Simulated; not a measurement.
## Vibrations at H_i in LaOF (P4/nmm)

Aim: the vibrational modes that H_i brings to LaOF (P4/nmm) at charge +1. Model: a cell of 96 host atoms with 1 H put in, relaxed beforehand.

Main program and level: unnamed code; plane-wave PAW DFT, LDA; finite-displacement force constants among the atoms nearest to a defect, the others at rest.

### 1. Starting point

The cell holds 97 atoms: 32 La, 32 O, 32 F and 1 H. Cell: a = 11.317 Å, b = 11.317 Å, c = 11.424 Å, α = 90.0°, β = 90.0°, γ = 90.0°. It derives from LaOF (space group P4/nmm). Nearest the centre at fractional (0.438, 0.562, 0.304): H97 at 1.03 Å, O77 at 1.11 Å, La26 at 1.43 Å, O79 at 2.12 Å, O32 at 2.31 Å, F95 at 2.43 Å, La4 at 2.93 Å, O30 at 3.06 Å. The cell carries charge +1.

The cell's shortest repeat is 11.3 Å.

### 2. Vibrational modes, charge +1

Displacing only the atoms next to the defect is far cheaper than the whole cell and serves for modes that stay there; each atom costs up to six self-consistent solves.

The 5 atoms nearest to the defect's light atom are displaced in turn, the others stay at rest.

Input file phon.qp1/input.yaml:

```yaml
crystal:
  lattice:
    - [8.00238957, 8.00238957, 0.0]
    - [-8.00238957, 8.00238957, 0.0]
    - [0.0, 0.0, 11.42435399]
  atoms:
    - { symbol: La, position: [0.12260587445, 0.37177714803, 0.36055043619] }
    - { symbol: La, position: [0.37489612715, 0.12360171037, 0.35960193406] }
[... 1 atom line left out ...]
    - { symbol: La, position: [0.3715355314, 0.37376416979, 0.14066493657] }
[... 1 atom line left out ...]
    - { symbol: O, position: [0.25000809361, 0.24921964121, 0.24998165074] }
[... 9 atom lines left out ...]
    - { symbol: La, position: [0.37443129411, 0.3729422447, 0.64290436993] }
[... 7 atom lines left out ...]
    - { symbol: F, position: [0.25017034545, 0.24863154003, 0.5000621019] }
[... 1 atom line left out ...]
    - { symbol: La, position: [0.35643189188, 0.62712832614, 0.37505233563] }
    - { symbol: La, position: [0.12378683477, 0.62399667649, 0.14214268324] }
    - { symbol: La, position: [0.37432344724, 0.8705409476, 0.14262248333] }
[... 1 atom line left out ...]
    - { symbol: O, position: [0.24817535486, 0.74940617233, 0.25588312581] }
[... 1 atom line left out ...]
    - { symbol: O, position: [0.24982904811, 0.49955636932, 0.25517987367] }
[... 1 atom line left out ...]
    - { symbol: F, position: [0.25055380877, 0.49876244731, 0.00302721865] }
[... 1 atom line left out ...]
    - { symbol: F, position: [0.25125155587, 0.74792953563, 0.00350870279] }
[... 9 atom lines left out ...]
    - { symbol: F, position: [0.24403725494, 0.49782241097, 0.50445259102] }
[... 1 atom line left out ...]
    - { symbol: F, position: [0.24352650109, 0.75190460942, 0.50476498712] }
    - { symbol: La, position: [0.6276165043, 0.37376368798, 0.36040278803] }
[... 3 atom lines left out ...]
    - { symbol: O, position: [0.49957427928, -0.00559735491, 0.25053063382] }
    - { symbol: O, position: [0.74914553753, 0.24921916996, 0.25108419115] }
    - { symbol: O, position: [0.49957745763, 0.25346434417, 0.25053372741] }
[... 1 atom line left out ...]
    - { symbol: F, position: [0.49854837413, 0.24963981267, 0.00160558885] }
[... 11 atom lines left out ...]
    - { symbol: F, position: [0.50057834925, 0.24962699111, 0.49946620511] }
[... 3 atom lines left out ...]
    - { symbol: La, position: [0.62482596779, 0.87053489585, 0.35843835823] }
    - { symbol: La, position: [0.87536054046, 0.62399622793, 0.35892257628] }
    - { symbol: La, position: [0.64270675207, 0.62712251686, 0.12602492431] }
[... 1 atom line left out ...]
    - { symbol: O, position: [0.49958454231, 0.508651293, 0.25054482338] }
    - { symbol: O, position: [0.75097448739, 0.74940432326, 0.24517905457] }
    - { symbol: O, position: [0.4995762333, 0.73095616449, 0.25053959369] }
    - { symbol: O, position: [0.74932827237, 0.4995544753, 0.24588577138] }
    - { symbol: F, position: [0.50458947649, 0.74975153725, 0.00086344577] }
[... 1 atom line left out ...]
    - { symbol: F, position: [0.50365466172, 0.49942593978, 0.00244036292] }
[... 3 atom lines left out ...]
    - { symbol: La, position: [0.62389387061, 0.62397889129, 0.64116726843] }
[... 5 atom lines left out ...]
    - { symbol: F, position: [0.49456316953, 0.74972418019, 0.50020525654] }
    - { symbol: F, position: [0.74860191808, 0.49876493685, 0.498036385] }
    - { symbol: F, position: [0.49549344979, 0.49941233108, 0.49863986538] }
    - { symbol: F, position: [0.74789913181, 0.74792478467, 0.49755073047] }
    - { symbol: H, position: [0.49958881658, 0.6010240145, 0.25055787121] }
  host:
    repeats: [2, 2, 2]
    atoms:
      - { symbol: La, position: [0.25, 0.75, 0.71800177] }
      - { symbol: La, position: [0.75, 0.25, 0.71800177] }
      # ... 10 more atoms of the perfect host
total_charge: 1
basis:
  ecutwfc: 420
  xc_grid: 2
hamiltonian:
  xc: lda
kpoints:
  mp_grid: { grid: [1, 1, 1] }
scf:
  occupations: { method: fermi_dirac, width: 0.01 }
  max_iter: 80
output: {}
checkpoint:
  read: "../qp1.relax_smeared.run"
  write: "../phon.qp1.run"
  compress: false
  write_wavefunctions: false
  write_every: 100000
phonons:
  supercell: [1, 1, 1]
  displaced_sites: [25, 74, 76, 78, 96]
```

The run is started by

```bash
$ dft run input.yaml --threads 4 --pin off --max-ram 7536MiB --backend cpu --events-out ev --progress --plain --runs-dir out
```

Numbers of over 12 decimals in the logs are rounded to 6 here.

What it wrote:

```text
[... repeated set-up lines and file paths are left out, and long positions are rounded to six places ...]
Engine: dft, x86_64-unknown-linux-gnu
Pseudopotentials: kind: paw
Pseudopotential: La, paw, valence charge 11, recommended cutoff 420 eV (normal), La.paw
Pseudopotential: O, paw, valence charge 6, recommended cutoff 420 eV (normal), O.paw
Pseudopotential: F, paw, valence charge 7, recommended cutoff 420 eV (normal), F.paw
Pseudopotential: H, paw, valence charge 1, recommended cutoff 420 eV (normal), H.paw
Functional definition: SPW92
  exchange = slater_x
  correlation = pw_c
Crystal: 97 atoms, lattice volume = 1463.191 Å³
Basis set: ecut = 420 eV, 28555 PW (Γ), exchange–correlation on 160×160×160 points (8 copies of the dense FFT grid, shifted against one another)
Bands: 481, of which v1, the nominal top of the filled ones, is band 384 counted from 1 (383 counted from 0)
Symmetry: 1 space group operations
k-points: 1
Non-local potential: La, projectors of the file, l = 0: 3, l = 1: 2, l = 2: 2, l = 3: 3
Non-local potential: O, projectors of the file, l = 0: 2, l = 1: 2, l = 2: 1
Non-local potential: F, projectors of the file, l = 0: 2, l = 1: 2, l = 2: 1
Non-local potential: H, projectors of the file, l = 0: 2, l = 1: 1
PAW form: soft (Blöchl's): semilocal exchange-correlation on the pseudo side does not see the compensation charge
PAW frozen core: La, regenerated for the run's functional, and the local potential with it (the file was generated under x = pbe(κ = 0.804, μ = 0.219515), c = pbe(β = 0.066725))
PAW frozen core: O, regenerated for the run's functional, and the local potential with it (the file was generated under x = pbe(κ = 0.804, μ = 0.219515), c = pbe(β = 0.066725))
PAW frozen core: F, regenerated for the run's functional, and the local potential with it (the file was generated under x = pbe(κ = 0.804, μ = 0.219515), c = pbe(β = 0.066725))
PAW one-centre angular grid: La, 590 points (default); XC on 64 Gauss nodes
PAW one-centre angular grid: O, 110 points (default); XC on 64 Gauss nodes
PAW one-centre angular grid: F, 110 points (default); XC on 64 Gauss nodes
PAW one-centre angular grid: H, 110 points (default); XC on 64 Gauss nodes
Initial density: read from a saved state, or passed on in memory by an earlier SCF of this step, an earlier step, the calling program or the single point that the run made first
Initial wavefunctions: those read from a saved state, or passed on in memory by an earlier step or the calling program
Functional: x = slater, c = lda
iter 1 solved again at ethr=3.48e-12 eV; its pass at ethr=3.10e-3 eV (dr2=2.67e-8 eV) is discarded
SCF iter   1: F=—  HF=-237837.205468 eV  |F-HF|=—  |Δ(HF+E_count)|=         —  Δρ=1.35e-6  dr2=2.63e-8  ethr=3.48e-12  ⟨swp⟩=6.0  Hψ=1754  notcnv=0
preconditioner: auto → Resta (q_TF=auto, 2.450 Å⁻¹)  ε∞=4.6  [insulator: Δε(μ)=4.483 eV  Ē_g=13.530 eV  σ=0.010 eV  W_gap=1.00  n_scr=364 (ndim 8)  ℏωp=25.8 eV  f_vac=0.064  D(μ)=0.00/eV (n_scr^D=0)  ε∞_Penn≈4.6]
SCF iter   2: F=—  HF=-237837.205468 eV  |F-HF|=—  |Δ(HF+E_count)|=   3.46e-9  Δρ=5.65e-7  dr2=7.28e-9  ethr=3.43e-12  ⟨swp⟩=3.0  Hψ=966  notcnv=0
SCF iter   3: F=—  HF=-237837.205468 eV  |F-HF|=—  |Δ(HF+E_count)|=  5.82e-10  Δρ=3.28e-7  dr2=3.17e-9  ethr=1.00e-12  ⟨swp⟩=2.0  Hψ=797  notcnv=0
SCF iter   4: F=—  HF=-237837.205468 eV  |F-HF|=—  |Δ(HF+E_count)|=  2.04e-10  Δρ=2.11e-7  dr2=4.86e-10  ethr=1.00e-12  ⟨swp⟩=2.0  Hψ=797  notcnv=0
SCF iter   5: F=-237837.205468 eV  HF=-237837.205468 eV  |F-HF|=2.91e-11  |Δ(HF+E_count)|=  2.91e-11  Δρ=5.17e-8  dr2=1.94e-11  ethr=1.00e-12  ⟨swp⟩=4.0  Hψ=2009  notcnv=0
SCF 1 converged in 5 iterations: F = -237837.205468 eV  dr2 = 1.94e-11
[...]
SCF 2 converged in 10 iterations: F = -237837.205423 eV  dr2 = 1.92e-12
[...]
SCF 3 converged in 5 iterations: F = -237837.205419 eV  dr2 = 1.82e-12
[...]
SCF 8 converged in 9 iterations: F = -237837.205405 eV  dr2 = 2.58e-12
[...]
SCF 9 converged in 4 iterations: F = -237837.205400 eV  dr2 = 3.71e-12
[...]
SCF 10 converged in 9 iterations: F = -237837.205398 eV  dr2 = 2.52e-12
[...]
SCF 11 converged in 4 iterations: F = -237837.205407 eV  dr2 = 3.67e-12
[...]
SCF 12 converged in 8 iterations: F = -237837.205448 eV  dr2 = 5.12e-12
[...]
SCF 13 converged in 4 iterations: F = -237837.205448 eV  dr2 = 3.70e-12
[...]
SCF 14 converged in 9 iterations: F = -237837.205439 eV  dr2 = 2.26e-12
[...]
SCF 27 converged in 5 iterations: F = -237837.205428 eV  dr2 = 1.98e-12
[...]
SCF 28 converged in 10 iterations: F = -237837.205421 eV  dr2 = 1.95e-12
[...]
SCF 29 converged in 5 iterations: F = -237837.205421 eV  dr2 = 2.27e-12
[...]
SCF 30 converged in 9 iterations: F = -237837.205418 eV  dr2 = 5.04e-12
[...]
SCF 31 converged in 4 iterations: F = -237837.205417 eV  dr2 = 3.79e-12
SCF converged after 5 iterations
Free energy (F): -237837.205468 eV
Harris-Foulkes:  -237837.205468 eV  (|F-HF|=2.91e-11)
Internal energy: -237837.205468 eV  (E = F + TS)
E sigma→0 (E₀):  -237837.205468 eV
Fermi energy:    10.750291 eV
--- Per-component energies (eV) ---
  E_band       = -1195.725125
  E_kinetic    = 18398.747613
  E_local      = -38297.455110  (includes V_loc(G=0)·N_el)
  E_nonlocal   = 7227.625605
  E_hartree    = 13996.512131
  E_xc         = -9308.139864
  E_vxc        = -11015.820676  (∫ρ·V_xc dr)
  E_paw        = -178539.367322  (= ΣΔE_a)
  E_vpaw       = -5501.989401  (= ΣTr[D̂ρ^β])
  E_aug_tail   = 0.142446  (compensation charges beyond the density's cutoff)
  E_ewald      = -51332.323433
  E_core_change = 17.052465  (= ΣΔE_core)
  E_smearing   = -0.000000  (= −TS)
  E_closure    = 0.000000  (closes the sum)
  E_deformation_potential = 19.338452  (in the stress; not in F)
  Σ components = -237837.205468   (vs F -237837.205468, Δ=0.00e0)
--- Forces (eV/Å), atoms counted from 1 ---
  atom   1  La    -0.00023805    -0.00110908     0.00075427
  atom   2  La     0.00019135    -0.00110403     0.00041453
  [... 1 atom left out ...]
  atom   4  La    -0.00047109    -0.00088979    -0.00044912
  [... 21 atoms left out ...]
  atom  26  La     0.00073513     0.00141721    -0.00155045
  [... 3 atoms left out ...]
  atom  30  O      0.00045858    -0.00001162     0.00015098
  [... 1 atom left out ...]
  atom  32  O      0.00057310     0.00009243    -0.00033818
  [... 16 atoms left out ...]
  atom  49  La     0.00132040     0.00052751     0.00101237
  [... 27 atoms left out ...]
  atom  77  O      0.00113460    -0.00192194    -0.00001106
  [... 1 atom left out ...]
  atom  79  O      0.00008067    -0.00019669     0.00000142
  [... 13 atoms left out ...]
  atom  93  F     -0.00122221     0.00061248     0.00038804
  [... 1 atom left out ...]
  atom  95  F      0.00008989    -0.00018182    -0.00012749
  [... 1 atom left out ...]
  atom  97  H     -0.00090008     0.00065257    -0.00012482
  max |Σ_I F_I| component: 1.61e-6 eV/Å
--- Band table (eV) ---
  k-point 0: bands = ["-21.2401", "-21.1925", "-21.0789", "-21.0226", [... 473 left out ...] "14.0305", "14.0337", "14.0361", "14.0373"]
--- Phonons: 30 displaced members + reference (amplitude 0.0025 Å, Σ member SCF iterations 201) ---
  symmetry images taken by strict's conditions (phonons.symmetry_images: auto; settled by no image being taken that strict refuses)
  force constants formed among 5 of 97 sites (La 25, La 74, O 76, O 78, H 96); the other 92 at rest. The modes move the named sites alone.
  the frequencies, the zero-point energy and the sums are of the block with the acoustic sum rule laid on its rows. Row sums over every site: 4.5e-4 eV/Å² at the most
  transpose residual: 9.6e-5 eV/Å²
  largest component of a force at the reference: 1.9e-3 eV/Å on a named site, 1.5e-3 eV/Å on a site at rest
  frequencies among the named sites at Γ of the cell (cm⁻¹): 140.75 152.29 155.52 160.73 169.03 190.83 259.93 285.35 300.88 345.96 395.14 470.86 763.09 1840.22 2240.59
  unstable modes among the named sites: 0
  frequencies as built, with no sum rule (cm⁻¹): 140.75 152.29 155.52 160.73 169.03 190.83 259.93 285.35 300.88 345.96 395.14 470.86 763.09 1840.21 2240.59
  zero-point energy: 0.487950 eV/cell   skipped modes (ω ≤ 0): 0
  not written: the harmonic force-constant file, the file of eigenvectors (these modes' are written with the force constants), the density of states and the dispersion, which are of every site
```

The job ended after 5.3 min (4 threads of Intel Xeon Platinum 8488C (Sapphire Rapids), shared host; peak memory 2.3 GiB; 20 min of CPU time).

The column dr2 measures how far the density is from self-consistency, as an energy; F and HF (Harris–Foulkes) agree once it is small.

Frequencies (cm⁻¹): 141, 152, 156, 161, 169, 191, 260, 285, 301, 346, 395, 471, 763, 1840, 2241.

The highest modes, neighbours within 0.3 cm⁻¹ together, with the atoms that hold the largest share of the mass-weighted motion:

| mode (cm⁻¹) | modes | mostly on | share |
| --- | --- | --- | --- |
| 2241 | 1 | H97 | 0.91 |
| 1840 | 1 | H97 | 0.99 |
| 763 | 1 | H97 | 0.87 |
| 471 | 1 | 2 O atoms | 0.94 |
| 395 | 1 | 2 O atoms | 0.97 |
| 346 | 1 | 2 O atoms | 0.99 |
| 301 | 1 | 2 O atoms | 0.99 |
| 285 | 1 | 2 O atoms | 0.88 |
| 260 | 1 | 2 O atoms | 0.93 |
| 191 | 1 | 2 La atoms | 0.98 |
| 169 | 1 | 2 La atoms | 1.00 |
| 161 | 1 | 2 La atoms | 0.99 |

Displacements in the mode at 2241 cm⁻¹, the longest set to 1:

| atom | x | y | z |
| --- | --- | --- | --- |
| H97 | -0.71 | 0.71 | 0.00 |
| O77 | 0.06 | -0.06 | 0.00 |

The same force constants with one atom's mass changed (harmonic; one of equivalent atoms and modes; a selection: the three modes with most weight on each atom were tried, and rows pass where the shift fits the atom's share). 0.113 u is the muon, whose zero-point motion makes the harmonic value poor.

| atom | mass (u) | new mass (u) | mode (cm⁻¹) | with the new mass (cm⁻¹) | old over new |
| --- | --- | --- | --- | --- | --- |
| H97 | 1.008 | 0.113 | 2241 | 6400 | 0.350 |
| H97 | 1.008 | 0.113 | 1840 | 5475 | 0.336 |
| H97 | 1.008 | 2.014 | 2241 | 1660 | 1.350 |
| H97 | 1.008 | 2.014 | 1840 | 1305 | 1.410 |
| H97 | 1.008 | 2.014 | 763 | 579 | 1.319 |
| H97 | 1.008 | 3.016 | 2241 | 1418 | 1.580 |
| H97 | 1.008 | 3.016 | 1840 | 1069 | 1.721 |
| H97 | 1.008 | 3.016 | 763 | 509 | 1.499 |
| O79 | 15.999 | 17.999 | 471 | 454 | 1.037 |
| O79 | 15.999 | 17.999 | 395 | 381 | 1.038 |
| O77 | 15.999 | 17.999 | 346 | 332 | 1.041 |
| O79 | 15.999 | 17.999 | 301 | 292 | 1.029 |
| O77 | 15.999 | 17.999 | 260 | 251 | 1.037 |

### 3. Summary of results

```yaml
atoms_displaced: 5
highest_modes: 2241, 1840, 763, 471 cm⁻¹
highest_mode_lies_on: H97, share 0.91
```

The highest mode among the displaced atoms lies at 2241 cm⁻¹, with a share of 0.91 on H97. More than 3 % above the host's highest zone-centre mode (552 cm⁻¹, from a linear-response run of the host's unit cell, which may be at another functional or a lower cutoff, so it is good to some per cent) lie 2241 cm⁻¹ (H97), 1840 cm⁻¹ (H97), 763 cm⁻¹ (H97). A mode above the host's spectrum can't spread into the crystal, and holding atoms can only lower the highest mode, so that one is local unless the host has higher modes off the zone centre. In the relaxed cell the nearest neighbours of H97 are O77 at 1.05 Å, O79 at 1.47 Å and La75 at 2.18 Å. Deuterium moves the 2241 cm⁻¹ mode to 1660 cm⁻¹, a ratio of 1.350 against √2 = 1.414 for a hydrogen on a fixed wall. These values are harmonic: anharmonicity lowers a free stretch of hydrogen by some per cent, and for hydrogen in a short hydrogen bond or a bridge it is much larger. Limits: harmonic modes at zero temperature, the far atoms held, one cell of 97 atoms sampled at the zone centre, and LDA's own bond lengths, which move frequencies by a few per cent.

[Logs are printed without paths, hosts, clocks, repeated set-up lines and the standing remarks that a program may print on its own settings, such as how far it seeks lower states.]

[Hosts, paths, dates, database ids (printed as entryN), source tags and the programs' standing remarks are cut or masked in the printed files.]

[For some hosts the program warned that the k-mesh of the response run may be too coarse for force constants and the static dielectric constant; such warnings are not shown here.]
